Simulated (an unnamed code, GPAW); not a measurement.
# Optical response of a layer of PtSeO (model structure)

A sheet has no bulk dielectric constant, so the results for PtSeO (model structure) are given per area. The structure is a model built here, which may or may not match a known phase. The cell is first relaxed with the unnamed code.

Program: GPAW 26.7.0. Level of theory: DFT, RPBE, plane-wave PAW (GPAW data sets), scalar-relativistic, RPA, optical limit. Results are calculated unless marked as measured.

This is a report of a sequence of runs, with most program output left out.

### 1. Set-up

The cell holds 3 atoms: 1 Pt, 1 Se and 1 O. Cell: a = 3.324 Å, b = 3.324 Å, c = 28.391 Å, α = 90.0°, β = 90.0°, γ = 120.0°. All S replaced by O in a single layer of PtSeS. Vacuum lies along c. The height across the vacuum is the one that the program set for its solve, not the one typed.

### 2. Relaxation

Spectra hang on bond lengths, so the cell is first brought to its minimum.

This step: DFT, RPBE, plane-wave PAW, default files, scalar-relativistic, relaxation (unnamed code).

Input file input.yaml:

```yaml
crystal:
  lattice:
    - [3.3244358446, -2.9e-09, 0.0]
    - [-1.6622179198, 2.8790458961, 0.0]
    - [0.0, 0.0, 18.54275283]
  atoms:
    - { symbol: Pt, position: [0.3333333333, 0.6666666667, 0.4968024] }
    - { symbol: Se, position: [0.0, 0.0, 0.56189807] }
    - { symbol: O, position: [0.6666666667, 0.3333333333, 0.43810193] }
  periodic: [true, true, false]
kpoints:
  mp_grid: { grid: [8, 8, 1] }
scf:
  occupations: { method: fermi_dirac, width: 0.05 }
hamiltonian:
  xc: rpbe
output:
  forces: true
  stress: true
relax:
  f_tol: 0.02
  max_steps: 50
  cell: {}
```

The run is started by

```console
dft run input.yaml --threads 1 --pin off --max-ram 4096MiB --backend cpu --events-out ev --progress --plain --runs-dir out
```

Elapsed: 48 s, on 1 thread of Arm Neoverse V1, shared host; peak memory 0.45 GiB.

With the open boundary the program solves in a cell lengthened to 28.4 Å along the normal; volumes below are of that cell.

The steps of the relaxation:

```tsv
step	energy less that of the first step (eV)	largest force component (eV/Å)	volume (Å³)
1	0.0000	4.2054	271.74
2	-0.5705	0.6509	298.84
3	-0.5804	0.1232	300.81
4	-0.5814	0.0192	301.49
5	-0.5814	0.0007	301.48
6*	-0.5957	0.0019	301.48
7	-0.5958	0.0051	302.85
8*	-0.5960	0.0051	302.85
```

Relaxation steps marked * repeat the geometry before them on a plane-wave basis chosen anew for their cell, so energy and pressure can jump there.

The run keeps the 6 symmetry operations that it works with, so distortions that break them were not tested.

```tsv
cell as run	before	after	change
a (Å)	3.324	3.510	+5.6 %
b (Å)	3.324	3.510	+5.6 %
```

The atoms that moved most (Å, along periodic axes as changes of fractional coordinates times the final cell, across vacuum about the mean position):

```tsv
atom	dx	dy	dz	length
Pt1	0.000	0.000	-0.076	0.076
O3	0.000	0.000	0.059	0.059
Se2	0.000	0.000	0.017	0.017
```

Final coordinates:

```xyz
3
Lattice="3.5096 0.0000 0.0000 -1.7548 3.0394 0.0000 0.0000 0.0000 28.3910" Properties=species:S:1:pos:R:3
Pt    0.0000    2.0263    9.1361
Se    0.0000    0.0000   10.4359
O     1.7548    1.0131    8.1828
```

The relaxation ends with a largest force component of 0.0051 eV/Å.

### 3. Ground state

The self-consistent density comes first; it also tells whether there is a gap, which decides the occupations and the need for a Drude term.

This step: DFT, RPBE, plane-wave PAW (GPAW data sets), scalar-relativistic, ground state (GPAW 26.7.0).

The cell differs from the one that the last finished run ended in (c 28.391 → 18.543 Å).

Input file gs.py:

```python
from ase import Atoms
from ase.dft.bandgap import bandgap
from gpaw import GPAW, PW, FermiDirac

atoms = Atoms(['Pt', 'Se', 'O'],
              cell=[[3.509627287908, -0.000000003080, 0.000000000000],
                    [-1.754813641287, 3.039426390683, 0.000000000000],
                    [0.000000000000, 0.000000000000, 18.542752830000]],
              scaled_positions=[[0.333333333333, 0.666666666667, 0.490654627400],
                                [0.000000000000, 0.000000000000, 0.560753885800],
                                [0.666666666667, 0.333333333333, 0.439246114200]],
              pbc=[True, True, False])
atoms.calc = GPAW(mode=PW(450), xc='RPBE', kpts={'size': (7, 7, 1), 'gamma': True},
                  occupations=FermiDirac(0.05), maxiter=150, txt='gs.txt')
print('energy (eV)', atoms.get_potential_energy())
print('Fermi level (eV)', atoms.calc.get_fermi_level())
print('valence electrons', atoms.calc.get_number_of_electrons())
print('gap (eV)', bandgap(atoms.calc, output=None)[0])
print('direct gap (eV)', bandgap(atoms.calc, direct=True, output=None)[0])
atoms.calc.write('gs.gpw')
```

The run is started by

```console
OMP_NUM_THREADS=1 python gs.py
```

Read-outs, printed or worked out from the files:

- energy: -13.65 eV
- Fermi energy: -2.486 eV
- gap on the k-mesh: 1.023 eV
- direct gap on the mesh: 1.351 eV
- electrons: 28

There is a gap, 1.02 eV on this mesh (points off the mesh can give less), so no carriers' term is needed.

### 4. Bands for the response

The response needs many more empty bands than the density does.

This step: DFT, RPBE, plane-wave PAW (GPAW data sets), scalar-relativistic, bands at fixed density (GPAW 26.7.0).

Input file nscf.py:

```python
from ase.dft.bandgap import bandgap
from gpaw import GPAW, FermiDirac

calc = GPAW('gs.gpw').fixed_density(kpts={'size': (24, 24, 1), 'gamma': True}, nbands=55, convergence={'bands': 49},
                                    occupations=FermiDirac(0.001), txt='nscf.txt')
print('gap (eV)', bandgap(calc, output=None)[0])
print('direct gap (eV)', bandgap(calc, direct=True, output=None)[0])
print('top band over the Fermi level (eV)', min(calc.get_eigenvalues(kpt=k)[48] for k in range(len(calc.get_ibz_k_points()))) - calc.get_fermi_level())
calc.write('full.gpw', mode='all')
```

The run is started by

```console
OMP_NUM_THREADS=1 python nscf.py
```

This step gave:

| Item | Value |
| --- | --- |
| gap on the k-mesh | 0.9039 eV |
| direct gap on the mesh | 1.307 eV |

### 5. Dielectric function, RPA

Local fields let the induced charge screen the field inside the cell, which as a rule lowers ε, most along directions where the density is uneven.

This step: DFT, RPBE, plane-wave PAW (GPAW data sets), scalar-relativistic, RPA, optical limit (GPAW 26.7.0).

Input file df.py:

```python
from gpaw.response.df import DielectricFunction

df = DielectricFunction('full.gpw', frequencies={'type': 'nonlinear', 'domega0': 0.03, 'omega2': 8},
                        ecut=80,
                        eta=0.1,
                        nbands=49,
                        truncation='2D',
                        txt='df.txt')
for direction in ['x', 'z']:
    df.get_polarizability(xc='RPA', direction=direction, filename=f'df_{direction}.csv')
```

The run is started by

```console
OMP_NUM_THREADS=1 python df.py
```

Numbers from this step:

* static polarisability along x: 5.090 Å
* strongest absorbance peak: 3.578 eV
* peak absorbance: 11.00 %

The absorbance of the free sheet, E ∥ x has structure finer than the step of the table below, so its rows give means over 0.5 eV, whole bins alone (the curve runs from 0 to 19.3 eV). Peaks (eV: height): 1.56: 4.49, 3.59: 11.0, 4.61: 8.94, 6.33: 8.88, 7.79: 9.49, 13.00: 6.75.

Values under the direct gap are tails of Lorentzian lines. The absorbance of the free sheet, E ∥ x by photon energy; means over each step:

photon energy (eV), absorbance of the free sheet, E ∥ x (%) and a bar:
```
      0.5        0.0 
      1.0        0.3 #
      1.5        3.3 #########
      2.0        4.5 #############
      2.5        9.6 ############################
      3.0       10.4 ##############################
      3.5       10.4 ##############################
      4.0        8.7 #########################
      4.5        7.4 #####################
      5.0        5.3 ###############
      5.5        4.5 #############
      6.0        5.6 ################
      6.5        7.5 ######################
      7.0        7.2 #####################
      7.5        9.1 ##########################
      8.0        8.9 ##########################
      8.5        7.7 ######################
      9.0        5.3 ###############
      9.5        5.2 ###############
     10.0        5.3 ###############
     10.5        5.2 ###############
     11.0        4.6 #############
     11.5        4.1 ############
     12.0        4.9 ##############
     12.5        5.5 ################
     13.0        6.5 ###################
     13.5        6.5 ###################
     14.0        5.9 #################
     14.5        5.1 ###############
     15.0        5.2 ###############
     15.5        4.7 #############
     16.0        4.5 #############
     16.5        4.6 #############
     17.0        4.7 #############
     17.5        4.7 #############
     18.0        4.5 #############
     18.5        4.4 #############
     19.0        4.1 ############
```

The Im polarisability per area has structure finer than the step of the table below, so its rows give means over 0.5 eV, whole bins alone (the curve runs from 0 to 19.3 eV). Peaks (eV: height): E ∥ x 1.52: 4.76, 2.59: 7.34, 4.56: 3.37, 6.33: 2.42; E ∥ z 1.70: 0.0896, 16.96: 0.256.

Values under the direct gap are tails of Lorentzian lines. Im polarisability per area against photon energy; means over each step:

```tsv
photon energy (eV)	E ∥ x (Å)	E ∥ z (Å)
0.5	0.102	0.00167
1.0	0.472	0.00879
1.5	3.55	0.0664
2.0	3.62	0.0639
2.5	6.71	0.0436
3.0	6.09	0.0312
3.5	5.24	0.0261
4.0	3.80	0.0305
4.5	2.78	0.0315
5.0	1.78	0.0308
5.5	1.36	0.0526
6.0	1.57	0.0886
6.5	1.97	0.101
7.0	1.74	0.0891
7.5	2.11	0.116
8.0	1.92	0.0985
8.5	1.55	0.104
9.0	0.979	0.0992
9.5	0.898	0.107
10.0	0.872	0.111
10.5	0.819	0.122
11.0	0.698	0.159
11.5	0.587	0.162
12.0	0.679	0.151
12.5	0.728	0.152
13.0	0.841	0.171
13.5	0.811	0.181
14.0	0.702	0.175
14.5	0.579	0.182
15.0	0.574	0.176
15.5	0.497	0.189
16.0	0.458	0.210
16.5	0.462	0.226
17.0	0.455	0.242
17.5	0.440	0.228
18.0	0.414	0.244
18.5	0.393	0.241
19.0	0.352	0.245
```

Table of Re polarisability per area by photon energy:

```tsv
photon energy (eV)	E ∥ x (Å)	E ∥ z (Å)
0.0	5.09	0.326
0.5	5.31	0.330
1.0	6.27	0.346
1.5	6.48	0.351
2.0	6.32	0.284
2.5	4.23	0.287
3.0	1.20	0.287
3.5	0.191	0.299
4.0	-1.43	0.311
4.5	-0.338	0.304
5.0	-0.915	0.335
5.5	-0.511	0.348
6.0	0.457	0.340
6.5	-0.385	0.322
7.0	0.268	0.324
7.5	-0.209	0.312
8.0	-0.712	0.296
8.5	-1.04	0.299
9.0	-0.883	0.301
9.5	-0.537	0.312
10.0	-0.568	0.312
10.5	-0.515	0.326
11.0	-0.573	0.328
11.5	-0.362	0.298
12.0	-0.257	0.290
12.5	-0.257	0.307
13.0	-0.274	0.292
13.5	-0.411	0.300
14.0	-0.500	0.284
14.5	-0.472	0.282
15.0	-0.444	0.292
15.5	-0.479	0.302
16.0	-0.401	0.298
16.5	-0.399	0.311
17.0	-0.370	0.272
17.5	-0.412	0.291
18.0	-0.409	0.275
18.5	-0.398	0.275
19.0	-0.409	0.283
```

### 6. Outcome

```json
{"static polarisability along x": "5.09 Å", "strongest absorbance peak": "3.58 eV", "peak absorbance": "11.0 %"}
```

**Reading.** At this level (RPBE, RPA) the PtSeO sheet has a static in-plane polarisability of 5.09 Å and absorbs 7.4 % of green light at normal incidence. In the base run the highest peak of the absorbance is 11.0 % of normally incident light, at 3.58 eV (E ∥ x, up to 19 eV). On the mesh the gap is 0.90 eV and the least direct gap 1.31 eV, so on this mesh the band edges lie at different points. Excitons and phonon-assisted transitions are missing; RPBE gaps are as a rule too small, which pulls the onset down and the polarisability up. Spin-orbit coupling is left out although heavy atoms are present. The sum runs over mesh points, so small or evenly spaced maxima can still be ripples of the mesh. The curves end at 19 eV, about where the summed bands run out. GPAW gives the polarisability directly, with the Coulomb interaction cut off across the sheet. In this version of GPAW the matrix elements of the optical limit are incomplete, which can lower ε − 1 by up to a tenth where first-row anions or d states rule, and shift it by more in d metals.

[Machine, clock and banner lines and Python warnings are left out of the logs.]

[Logs are printed without paths, hosts, clocks, repeated set-up lines and the standing remarks that a program may print on its own settings, such as how far it seeks lower states.]

[Hosts, paths, dates, database ids (printed as entryN), source tags and the programs' standing remarks are cut or masked in the printed files.]
